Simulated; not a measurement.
# Mo_Si in SiC (P6_3mc), charge +1

How does the lattice of SiC (P6_3mc) respond to Mo_Si at charge +1, and which states lie at the filling edge? The model is a cell of 108 host atoms with 1 Si taken out and 1 Mo put in.

Calculated with an electronic-structure code; plane-wave PAW DFT, r2SCAN; relaxation and single points of a defect supercell at fixed charge in a uniform background.

## 1. The starting structure

The cell holds 108 atoms: 53 Si, 54 C and 1 Mo. Cell: a = 9.236 Å, b = 9.236 Å, c = 15.108 Å, α = 90.0°, β = 90.0°, γ = 120.0°. It derives from SiC (space group P6_3mc). Nearest the centre at fractional (0.667, 0.667, 0.500): Mo101 at 0.00 Å, C71 at 1.89 Å, C107 at 1.89 Å, C59 at 1.89 Å, C104 at 1.89 Å, Si77 at 3.08 Å, Si53 at 3.08 Å, Si5 at 3.08 Å. The cell carries charge +1.

Screening for the image-charge correction: ε∞ = (7.09, 7.09, 7.35), ε0 = (10.43, 10.43, 10.95), computed on the host (DFPT, PBEsol, on the r2SCAN cell), and a cell off the functional's own equilibrium shifts the ionic part.

The cell's shortest repeat is 9.2 Å.

The run is spin-polarised, with the moment locked to 1 μB.

## 2. Geometry, r2SCAN

Random displacements of about 0.05 Å break the site symmetry at the start, so that the relaxation can reach a distorted minimum if there is one. Forces are taken at one point at (¼, ¼, ¼). The cell holds 1 electron fewer than the neutral one, with a uniform background that keeps it neutral on the whole. The electron count is odd, so at least one spin is unpaired; this run locks the moment at 1 μB.

File qp1_M1.relax/input.yaml:

```yaml
crystal:
  lattice:
    - [9.23599493, 0.0, 0.0]
    - [-4.61799746, 7.99860624, 0.0]
    - [0.0, 0.0, 15.1078644]
  atoms:
    - { symbol: Si, position: [0.11111111, 0.22222222, 0.8329854] }
    - { symbol: Si, position: [0.22222222, 0.11111111, 0.3329854] }
[... 2 atom lines left out ...]
    - { symbol: Si, position: [0.0, 0.0, 0.49972248] }
[... 2 atom lines left out ...]
    - { symbol: C, position: [0.0, 0.0, 0.37436694] }
[... 2 atom lines left out ...]
    - { symbol: C, position: [0.22222222, 0.11111111, 0.54152848] }
[... 2 atom lines left out ...]
    - { symbol: Si, position: [0.22222222, 0.44444444, 0.3329854] }
    - { symbol: Si, position: [0.22222222, 0.44444444, 0.66650102] }
[... 7 atom lines left out ...]
    - { symbol: C, position: [0.22222222, 0.44444444, 0.54152848] }
[... 5 atom lines left out ...]
    - { symbol: Si, position: [0.0, 0.66666667, 0.49972248] }
[... 2 atom lines left out ...]
    - { symbol: C, position: [0.0, 0.66666667, 0.37436694] }
    - { symbol: C, position: [0.11111111, 0.88888889, 0.70799668] }
[... 1 atom line left out ...]
    - { symbol: C, position: [0.22222222, 0.77777778, 0.54152848] }
[... 5 atom lines left out ...]
    - { symbol: Si, position: [0.33333333, 0.0, 0.49972248] }
[... 3 atom lines left out ...]
    - { symbol: C, position: [0.44444444, 0.22222222, 0.70799668] }
[... 1 atom line left out ...]
    - { symbol: C, position: [0.55555556, 0.11111111, 0.54152848] }
[... 2 atom lines left out ...]
    - { symbol: Si, position: [0.55555556, 0.44444444, 0.3329854] }
    - { symbol: Si, position: [0.55555556, 0.44444444, 0.66650102] }
[... 1 atom line left out ...]
    - { symbol: Si, position: [0.33333333, 0.33333333, 0.49972248] }
[... 2 atom lines left out ...]
    - { symbol: C, position: [0.33333333, 0.33333333, 0.37436694] }
    - { symbol: C, position: [0.44444444, 0.55555556, 0.70799668] }
    - { symbol: C, position: [0.55555556, 0.44444444, 0.20799668] }
    - { symbol: C, position: [0.55555556, 0.44444444, 0.54152848] }
[... 2 atom lines left out ...]
    - { symbol: Si, position: [0.55555556, 0.77777778, 0.3329854] }
    - { symbol: Si, position: [0.55555556, 0.77777778, 0.66650102] }
[... 1 atom line left out ...]
    - { symbol: Si, position: [0.33333333, 0.66666667, 0.49972248] }
[... 2 atom lines left out ...]
    - { symbol: C, position: [0.33333333, 0.66666667, 0.37436694] }
    - { symbol: C, position: [0.44444444, 0.88888889, 0.70799668] }
    - { symbol: C, position: [0.55555556, 0.77777778, 0.20799668] }
    - { symbol: C, position: [0.55555556, 0.77777778, 0.54152848] }
[... 2 atom lines left out ...]
    - { symbol: Si, position: [0.88888889, 0.11111111, 0.3329854] }
    - { symbol: Si, position: [0.88888889, 0.11111111, 0.66650102] }
[... 1 atom line left out ...]
    - { symbol: Si, position: [0.66666667, 0.0, 0.49972248] }
[... 2 atom lines left out ...]
    - { symbol: C, position: [0.66666667, 0.0, 0.37436694] }
[... 2 atom lines left out ...]
    - { symbol: C, position: [0.88888889, 0.11111111, 0.54152848] }
[... 2 atom lines left out ...]
    - { symbol: Si, position: [0.88888889, 0.44444444, 0.3329854] }
    - { symbol: Si, position: [0.88888889, 0.44444444, 0.66650102] }
[... 1 atom line left out ...]
    - { symbol: Si, position: [0.66666667, 0.33333333, 0.49972248] }
[... 2 atom lines left out ...]
    - { symbol: C, position: [0.66666667, 0.33333333, 0.37436694] }
    - { symbol: C, position: [0.77777778, 0.55555556, 0.70799668] }
[... 1 atom line left out ...]
    - { symbol: C, position: [0.88888889, 0.44444444, 0.54152848] }
[... 2 atom lines left out ...]
    - { symbol: Si, position: [0.88888889, 0.77777778, 0.3329854] }
    - { symbol: Si, position: [0.88888889, 0.77777778, 0.66650102] }
[... 1 atom line left out ...]
    - { symbol: Mo, position: [0.66666667, 0.66666667, 0.49972248] }
[... 2 atom lines left out ...]
    - { symbol: C, position: [0.66666667, 0.66666667, 0.37436694] }
    - { symbol: C, position: [0.77777778, 0.88888889, 0.70799668] }
    - { symbol: C, position: [0.88888889, 0.77777778, 0.20799668] }
    - { symbol: C, position: [0.88888889, 0.77777778, 0.54152848] }
    - { symbol: C, position: [0.77777778, 0.88888889, 0.04152848] }
  host:
    repeats: [3, 3, 1]
    atoms:
      - { symbol: Si, position: [0.33333333, 0.66666667, 0.8329854] }
      - { symbol: Si, position: [0.66666667, 0.33333333, 0.3329854] }
      # ... 10 more atoms of the perfect host
total_charge: 1
basis:
  ecutwfc: 500
  xc_grid: 2
hamiltonian:
  xc: r2scan
  pseudopotentials: { kind: paw, paw: { folder: soft_1 } }
kpoints:
  mp_grid: { grid: [1, 1, 1], shift: [0.25, 0.25, 0.25] }
magnetization:
  spin_polarized: true
  initial_magnetization: 1
  spin_locking: { lock_magnetization: hard }
scf:
  occupations: { method: fixed }
  max_iter: 60
output:
  forces: true
  charged_corrections:
    epsilon: [7.09, 7.09, 7.35]
    static_epsilon: [10.43, 10.43, 10.95]
    defect_position: [0.666667, 0.666667, 0.499722]
relax:
  f_tol: 0.02
  max_steps: 80
  random_displacement: { amplitude: 0.05, seed: 4778 }
checkpoint:
  write: "../qp1_M1.relax.run"
  compress: false
  write_wavefunctions: true
  write_every: 100000
```

Launch:

```
> dft run input.yaml --threads 4 --pin off --max-ram 15073MiB --backend cpu --events-out ev --progress --plain --runs-dir out
```

Numbers of over 12 decimals in the logs are rounded to 6 here.

Output:

```text
[... repeated set-up lines and file paths are left out, and long positions are rounded to six places ...]
Warning: This run holds its total moment fixed (magnetization.spin_locking.lock_magnetization: hard) and mixes its density by anderson or broyden (scf.mixing.algorithm, typed or taken by auto). [...]
Engine: dft, aarch64-unknown-linux-gnu
Pseudopotentials: kind: paw
Pseudopotential: Si, paw, valence charge 4, recommended cutoff 500 eV (meta_gga), soft_1/Si.paw
Pseudopotential: C, paw, valence charge 4, recommended cutoff 500 eV (meta_gga), soft_1/C.paw
Pseudopotential: Mo, paw, valence charge 14, recommended cutoff 500 eV (meta_gga), soft_1/Mo.paw
Functional definition: r2SCAN
  parameter k0 = 0.174
  parameter k1 = 0.065
  parameter a1 = 4.9479
  exchange = r2scan_x(k0 = k0, k1 = k1, a1 = a1)
  correlation = r2scan_c
Crystal: 108 atoms, lattice volume = 1116.095 Å³
Basis set: ecut = 500 eV, 28399 PW (Γ), exchange–correlation on 144×144×240 points (8 copies of the dense FFT grid, shifted against one another)
Bands: 329, of which v1, the nominal top of the filled ones, is band 221 counted from 1 (220 counted from 0)
Symmetry: 1 space group operations
k-points: 1
Non-local potential: Si, projectors of the file, l = 0: 2, l = 1: 2, l = 2: 1
Non-local potential: C, projectors of the file, l = 0: 2, l = 1: 2, l = 2: 1
Non-local potential: Mo, projectors of the file, l = 0: 3, l = 1: 2, l = 2: 2, l = 3: 1
PAW form: soft (Blöchl's): semilocal exchange-correlation on the pseudo side does not see the compensation charge
PAW frozen core: Si, regenerated for the run's functional (the file was generated under x = pbe(κ = 0.804, μ = 0.219515), c = pbe(β = 0.066725))
PAW frozen core: C, regenerated for the run's functional (the file was generated under x = pbe(κ = 0.804, μ = 0.219515), c = pbe(β = 0.066725))
PAW frozen core: Mo, regenerated for the run's functional (the file was generated under x = pbe(κ = 0.804, μ = 0.219515), c = pbe(β = 0.066725))
PAW one-centre angular grid: Si, 302 points (default); XC on 160 Gauss nodes
PAW one-centre angular grid: C, 302 points (default); XC on 219 of its mesh's 2255 points in the sphere
PAW one-centre angular grid: Mo, 590 points (default); XC on 160 Gauss nodes
Initial density: superposition of atomic densities (chi_scale 0.1, normalization cell)
Starting moments: Σ|m| = 1 μB on 108 of 108 sites
Initial wavefunctions: pseudopotential atomic-orbital guess
Functional: x = r2scan, c = r2scan; τ floored in thin density (d = 2e-4 eV/Å³)
SCF iter   1: F=—  HF=-52544.479927 eV  |F-HF|=—  |Δ(HF+E_count)|=         —  Δρ=7.47e-2 (↑7.40e-2 ↓7.47e-2)  dr2=3.13e2  dr2_τ=7.81e0  dr2_m=9.87e-3  M=1.000 μB ∫|m|=1.001 μB  β_m=1.20  ethr=3.10e-3  ⟨swp⟩=5.0  Hψ=2240  notcnv=0  defer=210
preconditioner: auto → Resta (q_TF=auto, 2.337 Å⁻¹)  ε∞=3.9  [insulator: Δε(μ)=0.026 eV  Ē_g=13.644 eV  n_scr=244 (ndim 8)  ℏωp=23.1 eV  f_vac=0.000  ε∞_Penn≈3.9]
spin=Collinear: Resta preconditioning applied to the charge; magnetization (m = ρ↑ − ρ↓) channel mixes plain (no charge-response kernel on spin).
SCF iter   2: F=—  HF=-52483.280708 eV  |F-HF|=—  |Δ(HF+E_count)|=    6.12e1  Δρ=4.27e-2 (↑4.27e-2 ↓4.25e-2)  dr2=9.60e1  dr2_τ=5.81e-1  dr2_m=1.62e-1  M=1.000 μB ∫|m|=1.126 μB  β_m=1.20  ethr=3.10e-3  ⟨swp⟩=4.0  Hψ=1140  notcnv=0  defer=211  κ⁻¹=1.0e0(r=1)
SCF iter   3: F=—  HF=-52465.728852 eV  |F-HF|=—  |Δ(HF+E_count)|=    1.76e1  Δρ=1.81e-2 (↑1.74e-2 ↓1.81e-2)  dr2=1.13e1  dr2_τ=7.59e-2  dr2_m=8.92e-2  M=1.000 μB ∫|m|=1.335 μB  β_m=1.20  ethr=3.10e-3  ⟨swp⟩=3.0  Hψ=1027  notcnv=0  defer=211  κ⁻¹=9.9e-2(r=2)
SCF iter   4: F=—  HF=-52466.645469 eV  |F-HF|=—  |Δ(HF+E_count)|=   9.17e-1  Δρ=1.06e-2 (↑1.06e-2 ↓1.06e-2)  dr2=2.89e0  dr2_τ=1.68e-2  dr2_m=3.18e-3  M=1.000 μB ∫|m|=1.213 μB  β_m=1.20  ethr=2.57e-3  ⟨swp⟩=3.0  Hψ=1118  notcnv=0  defer=211  κ⁻¹=8.2e-3(r=3)
SCF iter   5: F=—  HF=-52467.076421 eV  |F-HF|=—  |Δ(HF+E_count)|=   4.31e-1  Δρ=4.87e-3 (↑4.87e-3 ↓4.82e-3)  dr2=6.33e-1  dr2_τ=4.73e-3  dr2_m=1.65e-3  M=1.000 μB ∫|m|=1.205 μB  β_m=1.20  ethr=6.56e-4  ⟨swp⟩=2.0  Hψ=461  notcnv=0  defer=213  κ⁻¹=2.0e-3(r=4)
SCF iter   6: F=—  HF=-52467.179869 eV  |F-HF|=—  |Δ(HF+E_count)|=   1.03e-1  Δρ=8.81e-4 (↑7.84e-4 ↓8.81e-4)  dr2=2.26e-2  dr2_τ=2.12e-4  dr2_m=7.00e-4  M=1.000 μB ∫|m|=1.209 μB  β_m=1.20  ethr=1.44e-4  ⟨swp⟩=3.0  Hψ=942  notcnv=0  defer=213  κ⁻¹=3.2e-4(r=5)
SCF iter   7: F=—  HF=-52467.186224 eV  |F-HF|=—  |Δ(HF+E_count)|=   6.35e-3  Δρ=5.78e-4 (↑5.78e-4 ↓5.71e-4)  dr2=8.00e-3  dr2_τ=6.35e-5  dr2_m=2.16e-5  M=1.000 μB ∫|m|=1.206 μB  β_m=1.20  ethr=5.12e-6  ⟨swp⟩=3.5  Hψ=899  notcnv=0  defer=213  κ⁻¹=1.8e-5(r=6)
SCF iter   8: F=—  HF=-52467.187711 eV  |F-HF|=—  |Δ(HF+E_count)|=   1.49e-3  Δρ=2.76e-4 (↑2.66e-4 ↓2.76e-4)  dr2=1.62e-3  dr2_τ=2.21e-5  dr2_m=1.96e-5  M=1.000 μB ∫|m|=1.203 μB  β_m=1.20  ethr=1.81e-6  ⟨swp⟩=3.0  Hψ=1001  notcnv=0  defer=213  κ⁻¹=5.9e-6(r=7)
SCF iter   9: F=—  HF=-52467.188594 eV  |F-HF|=—  |Δ(HF+E_count)|=   8.83e-4  Δρ=8.16e-5 (↑8.16e-5 ↓7.78e-5)  dr2=2.27e-4  dr2_τ=1.30e-6  dr2_m=1.76e-6  M=1.000 μB ∫|m|=1.203 μB  β_m=1.20  ethr=3.67e-7  ⟨swp⟩=2.0  Hψ=894  notcnv=0  defer=213  κ⁻¹=1.0e-6(r=8)
SCF iter  10: F=—  HF=-52467.188663 eV  |F-HF|=—  |Δ(HF+E_count)|=   6.89e-5  Δρ=3.56e-5 (↑3.56e-5 ↓3.07e-5)  dr2=3.21e-5  dr2_τ=2.67e-7  dr2_m=4.90e-7  M=1.000 μB ∫|m|=1.203 μB  β_m=1.20  ethr=5.14e-8  ⟨swp⟩=2.0  Hψ=887  notcnv=0  defer=213  κ⁻¹=4.7e-7(r=8)
SCF iter  11: F=—  HF=-52467.188662 eV  |F-HF|=—  |Δ(HF+E_count)|=   9.46e-7  Δρ=2.04e-5 (↑1.97e-5 ↓2.04e-5)  dr2=1.03e-5  dr2_τ=7.25e-8  dr2_m=3.13e-8  M=1.000 μB ∫|m|=1.202 μB  β_m=1.20  ethr=2.27e-9  ⟨swp⟩=4.0  Hψ=1794  notcnv=0  κ⁻¹=5.9e-7(r=8)
SCF iter  12: F=—  HF=-52467.188661 eV  |F-HF|=—  |Δ(HF+E_count)|=   4.41e-7  Δρ=7.70e-6 (↑6.90e-6 ↓7.70e-6)  dr2=9.63e-7  dr2_τ=3.05e-8  dr2_m=1.84e-7  M=1.000 μB ∫|m|=1.202 μB  β_m=1.20  ethr=2.27e-9  ⟨swp⟩=3.5  Hψ=1549  notcnv=0  κ⁻¹=8.9e-7(r=8)
SCF iter  13: F=—  HF=-52467.188662 eV  |F-HF|=—  |Δ(HF+E_count)|=   1.06e-6  Δρ=8.13e-6 (↑8.13e-6 ↓3.95e-6)  dr2=7.18e-7  dr2_τ=1.78e-8  dr2_m=1.21e-7  M=1.000 μB ∫|m|=1.203 μB  β_m=1.20  ethr=2.18e-10  ⟨swp⟩=3.5  Hψ=1333  notcnv=0  κ⁻¹=3.5e-7(r=8)
SCF iter  14: F=-52467.188663 eV  HF=-52467.188663 eV  |F-HF|=4.63e-8  |Δ(HF+E_count)|=   2.39e-7  Δρ=6.68e-6 (↑6.68e-6 ↓3.66e-6)  dr2=5.93e-7  dr2_τ=8.97e-9  dr2_m=5.12e-8  M=1.000 μB ∫|m|=1.203 μB  ethr=1.63e-10  ⟨swp⟩=3.0  Hψ=1331  notcnv=0
SCF 1 converged in 14 iterations: F = -52467.188663 eV  dr2 = 5.93e-7
[...]
SCF iter   2: F=—  HF=-52471.222538 eV  |F-HF|=—  |Δ(HF+E_count)|=   2.74e-4  Δρ=3.70e-5 (↑3.70e-5 ↓3.56e-5)  dr2=4.59e-5  dr2_τ=3.64e-7  dr2_m=2.29e-7  M=1.000 μB ∫|m|=1.234 μB  β_m=1.20  ethr=2.09e-8  ⟨swp⟩=2.5  Hψ=1107  notcnv=0  defer=207  κ⁻¹=1.0e0(r=1)
SCF iter   3: F=—  HF=-52471.222535 eV  |F-HF|=—  |Δ(HF+E_count)|=   3.37e-6  Δρ=2.28e-5 (↑2.23e-5 ↓2.28e-5)  dr2=1.64e-5  dr2_τ=1.65e-7  dr2_m=1.39e-8  M=1.000 μB ∫|m|=1.234 μB  β_m=1.20  ethr=1.04e-8  ⟨swp⟩=2.0  Hψ=681  notcnv=0  defer=207  κ⁻¹=7.1e-2(r=2)
SCF iter   4: F=—  HF=-52471.222534 eV  |F-HF|=—  |Δ(HF+E_count)|=   2.43e-7  Δρ=6.92e-6 (↑6.37e-6 ↓6.92e-6)  dr2=1.29e-6  dr2_τ=1.95e-8  dr2_m=2.20e-8  M=1.000 μB ∫|m|=1.234 μB  β_m=1.20  ethr=3.71e-9  ⟨swp⟩=2.0  Hψ=897  notcnv=0  defer=207  κ⁻¹=4.3e-3(r=3)
SCF iter   5: F=—  HF=-52471.222535 eV  |F-HF|=—  |Δ(HF+E_count)|=   3.38e-7  Δρ=3.32e-6 (↑3.32e-6 ↓3.17e-6)  dr2=2.93e-7  dr2_τ=2.96e-9  dr2_m=1.14e-9  M=1.000 μB ∫|m|=1.234 μB  β_m=1.20  ethr=2.94e-10  ⟨swp⟩=2.0  Hψ=897  notcnv=0  defer=207  κ⁻¹=1.3e-3(r=4)
SCF iter   6: F=—  HF=-52471.222535 eV  |F-HF|=—  |Δ(HF+E_count)|=   8.64e-8  Δρ=1.35e-6 (↑1.34e-6 ↓1.35e-6)  dr2=4.61e-8  dr2_τ=6.00e-10  dr2_m=1.06e-9  M=1.000 μB ∫|m|=1.234 μB  β_m=1.20  ethr=2.27e-11  ⟨swp⟩=4.0  Hψ=1623  notcnv=0  κ⁻¹=2.1e-4(r=5)
SCF iter   7: F=-52471.222535 eV  HF=-52471.222535 eV  |F-HF|=2.92e-9  |Δ(HF+E_count)|=   2.33e-8  Δρ=6.16e-7 (↑6.16e-7 ↓6.11e-7)  dr2=1.10e-8  dr2_τ=1.28e-10  dr2_m=8.85e-11  M=1.000 μB ∫|m|=1.234 μB  ethr=1.04e-11  ⟨swp⟩=3.5  Hψ=1549  notcnv=0
SCF 7 converged in 7 iterations: F = -52471.222535 eV  dr2 = 1.10e-8
relax step   7: F+E_penalty+E_count = -52471.22253482 eV  Δ(F+E_penalty+E_count) = -8.319e-5 eV  max|allowed force component| = 5.479e-3 eV/Å  Δτ_max = 0.0021 Å  (7 SCF iters, accepted)
NSCF: frozen V_eff on 1 k-points
the band table was solved once a step of the walk had ended and its energy, with any forces and stress, was formed, with the checks that follow a solve (3455 applications of the Hamiltonian). They found nothing against the state; [...]
iter 1 solved again at ethr=2.50e-12 eV; its pass at ethr=3.10e-3 eV (dr2=1.10e-8 eV) is discarded
SCF iter   1: F=—  HF=-52471.222535 eV  |F-HF|=—  |Δ(HF+E_count)|=         —  Δρ=6.16e-7 (↑6.16e-7 ↓6.11e-7)  dr2=1.10e-8  dr2_τ=1.28e-10  dr2_m=8.86e-11  M=1.000 μB ∫|m|=1.234 μB  β_m=1.20  ethr=2.50e-12  ⟨swp⟩=2.0  Hψ=2226  notcnv=0
SCF iter   2: F=-52471.222535 eV  HF=-52471.222535 eV  |F-HF|=2.24e-9  |Δ(HF+E_count)|=   2.15e-9  Δρ=4.59e-7 (↑4.59e-7 ↓4.47e-7)  dr2=5.79e-9  dr2_τ=5.65e-11  dr2_m=1.75e-11  M=1.000 μB ∫|m|=1.234 μB  ethr=2.49e-12  ⟨swp⟩=2.0  Hψ=1096  notcnv=0
SCF 8 converged in 2 iterations: F = -52471.222535 eV  dr2 = 5.79e-9
NSCF: frozen V_eff on 1 k-points
the band table was solved once a step of the walk had ended and its energy, with any forces and stress, was formed, with the checks that follow a solve (2114 applications of the Hamiltonian). They found nothing against the state; [...]
SCF converged after 2 iterations
Stability not checked: this state was not tested for a lower state beside it, because the mixer in use, unlike msr1, does not test its closes by its own steps (another_mixer; see scf.mixing.algorithm and scf.lower_state_search)
Magnetization: 1.0000 μB (221.0000 up, 220.0000 down)
Absolute magnetization: 1.2383 μB (∫|ρ↑−ρ↓|, with the PAW one-centre terms)
Spin contamination: 0.0096 ħ² per cell (⟨S²⟩ above its minimum at these occupations)
Per-site moments (μB) at R_I (Å): [(2.7516363327907357e-7, 0.775082), (6.211968173534573e-5, 0.775382), (0.000630118, 0.774629), [... 105 left out ...]
Free energy (F): -52471.222535 eV
Harris-Foulkes:  -52471.222535 eV  (|F-HF|=2.24e-9)
Internal energy: -52471.222535 eV  (E = F + TS)
E sigma→0 (E₀):  -52471.222535 eV
Fermi energy:    10.276345 (↑ 10.276345, ↓ 9.263721) eV
--- Per-component energies (eV) ---
  E_band       = 1190.749732
  E_kinetic    = 7580.319639
  E_local      = -6850.349015  (includes V_loc(G=0)·N_el)
  E_nonlocal   = 2506.632101
  E_hartree    = 2426.600967
  E_xc         = -5586.821838
  E_vxc        = -6543.030351  (∫ρ·V_xc dr)
  E_paw        = -36184.635420  (= ΣΔE_a)
  E_vpaw       = -665.279324  (= ΣTr[D̂ρ^β])
  E_aug_tail   = 0.000802  (compensation charges beyond the density's cutoff)
  E_vtau       = 309.253657  (kinetic-family band-sum trace: ∫τ·v_τ [+ j·A + Jᵃ·Aᵃ] dr)
  E_ewald      = -16357.359826
  E_core_change = -5.609945  (= ΣΔE_core)
  E_smearing   = -0.000000  (= −TS)
  E_closure    = 0.000000  (closes the sum)
  E_deformation_potential = 18.259081  (in the stress; not in F)
  Σ components = -52471.222535   (vs F -52471.222535, Δ=0.00e0)
--- Forces (eV/Å), atoms counted from 1 ---
  atom   1  Si     0.00155321     0.00119096    -0.00072101
  atom   2  Si    -0.00027465    -0.00048722    -0.00042825
  [... 2 atoms left out ...]
  atom   5  Si    -0.00178659     0.00108761    -0.00127940
  [... 47 atoms left out ...]
  atom  53  Si    -0.00264916    -0.00024117    -0.00193409
  [... 5 atoms left out ...]
  atom  59  C      0.00396803    -0.00261121    -0.00019927
  [... 5 atoms left out ...]
  atom  65  Si    -0.00157355    -0.00199758    -0.00227430
  [... 5 atoms left out ...]
  atom  71  C      0.00048040     0.00042232     0.00052126
  [... 5 atoms left out ...]
  atom  77  Si     0.00067051     0.00071553    -0.00275463
  [... 11 atoms left out ...]
  atom  89  Si    -0.00222579     0.00069100    -0.00073018
  [... 11 atoms left out ...]
  atom 101  Mo    -0.00368585     0.00104775     0.00292365
  [... 2 atoms left out ...]
  atom 104  C      0.00020603     0.00009524    -0.00600641
  [... 2 atoms left out ...]
  atom 107  C      0.00397276    -0.00027468    -0.00190761
  [... 1 atom left out ...]
  max |Σ_I F_I| component: 5.75e-2 eV/Å
--- Charged-cell corrections in eV (Makov–Payne, q = +1.000 e, ε = [10.430, 10.430, 10.950]) ---
  F (periodic)     = -52471.222535  (uncorrected; the corrections below are reported, never added to it)
  E_corr1          = +0.166523  (monopole, q²α_M/2ε̄L, of the cell on which ε is isotropic)
  F Makov-Payne    = -52471.056012  (F + E_corr1; no measured alignment; for a localised charge, not one spread in a band: unchecked)
  no potential alignment in this run, which stands beside a crystal: run the host's input off dft write-host-input, and read the two finished runs by dft place-levels (neither reads a slab, a wire or a sheet, whose cell leaves a vacuum)
--- Band table (eV) ---
  k-point 0 ↑: bands = ["-53.3384", "-26.9007", "-26.8956", "-26.8315", [... 321 left out ...] "18.2511", "18.2794", "18.3035", "18.3295"]
  k-point 0 ↓: bands = ["-52.6773", "-26.6039", "-25.9318", "-25.8533", [... 321 left out ...] "18.2585", "18.2865", "18.3188", "18.3345"]
--- Relaxed structure (7 steps of the walk, 7 accepted, 0 SCFs on fresh bases) ---
  F+E_penalty+E_count = -52471.22253482 eV   max|allowed force component| = 5.479e-3 eV/Å
  atoms:
    - { symbol: Si, position: [0.111179, 0.221488, 0.833374] }
    - { symbol: Si, position: [0.221581, 0.111081, 0.332326] }
    [... 2 atoms left out ...]
    - { symbol: Si, position: [0.001577, 0.002653, 0.499477] }
    [... 47 atoms left out ...]
    - { symbol: Si, position: [0.330059, 0.331102, 0.499496] }
    [... 5 atoms left out ...]
    - { symbol: C, position: [0.554656, 0.435385, 0.545196] }
    [... 5 atoms left out ...]
    - { symbol: Si, position: [0.327725, 0.665618, 0.498994] }
    [... 5 atoms left out ...]
    - { symbol: C, position: [0.548149, 0.784589, 0.543005] }
    [... 5 atoms left out ...]
    - { symbol: Si, position: [0.667094, 0.004985, 0.499000] }
    [... 11 atoms left out ...]
    - { symbol: Si, position: [0.667991, 0.331099, 0.498986] }
    [... 11 atoms left out ...]
    - { symbol: Mo, position: [0.664582, 0.668031, 0.498496] }
    [... 2 atoms left out ...]
    - { symbol: C, position: [0.664880, 0.667888, 0.367176] }
    [... 2 atoms left out ...]
    - { symbol: C, position: [0.897280, 0.778035, 0.545121] }
    [... 1 atom left out ...]
```

Run time: 10 min. Hardware: 4 threads of Arm Neoverse V1, shared host; peak memory 5.4 GiB.

(Continued in part 2 of 2.)

[Logs are printed without paths, hosts, clocks, repeated set-up lines and the standing remarks that a program may print on its own settings, such as how far it seeks lower states.]

[Hosts, paths, dates, database ids (printed as entryN), source tags and the programs' standing remarks are cut or masked in the printed files.]

[A defect's name tells the site on which it was built; relaxed atoms can leave that site.]

[For some hosts the program warned that the k-mesh of the response run may be too coarse for force constants and the static dielectric constant; such warnings are not shown here.]
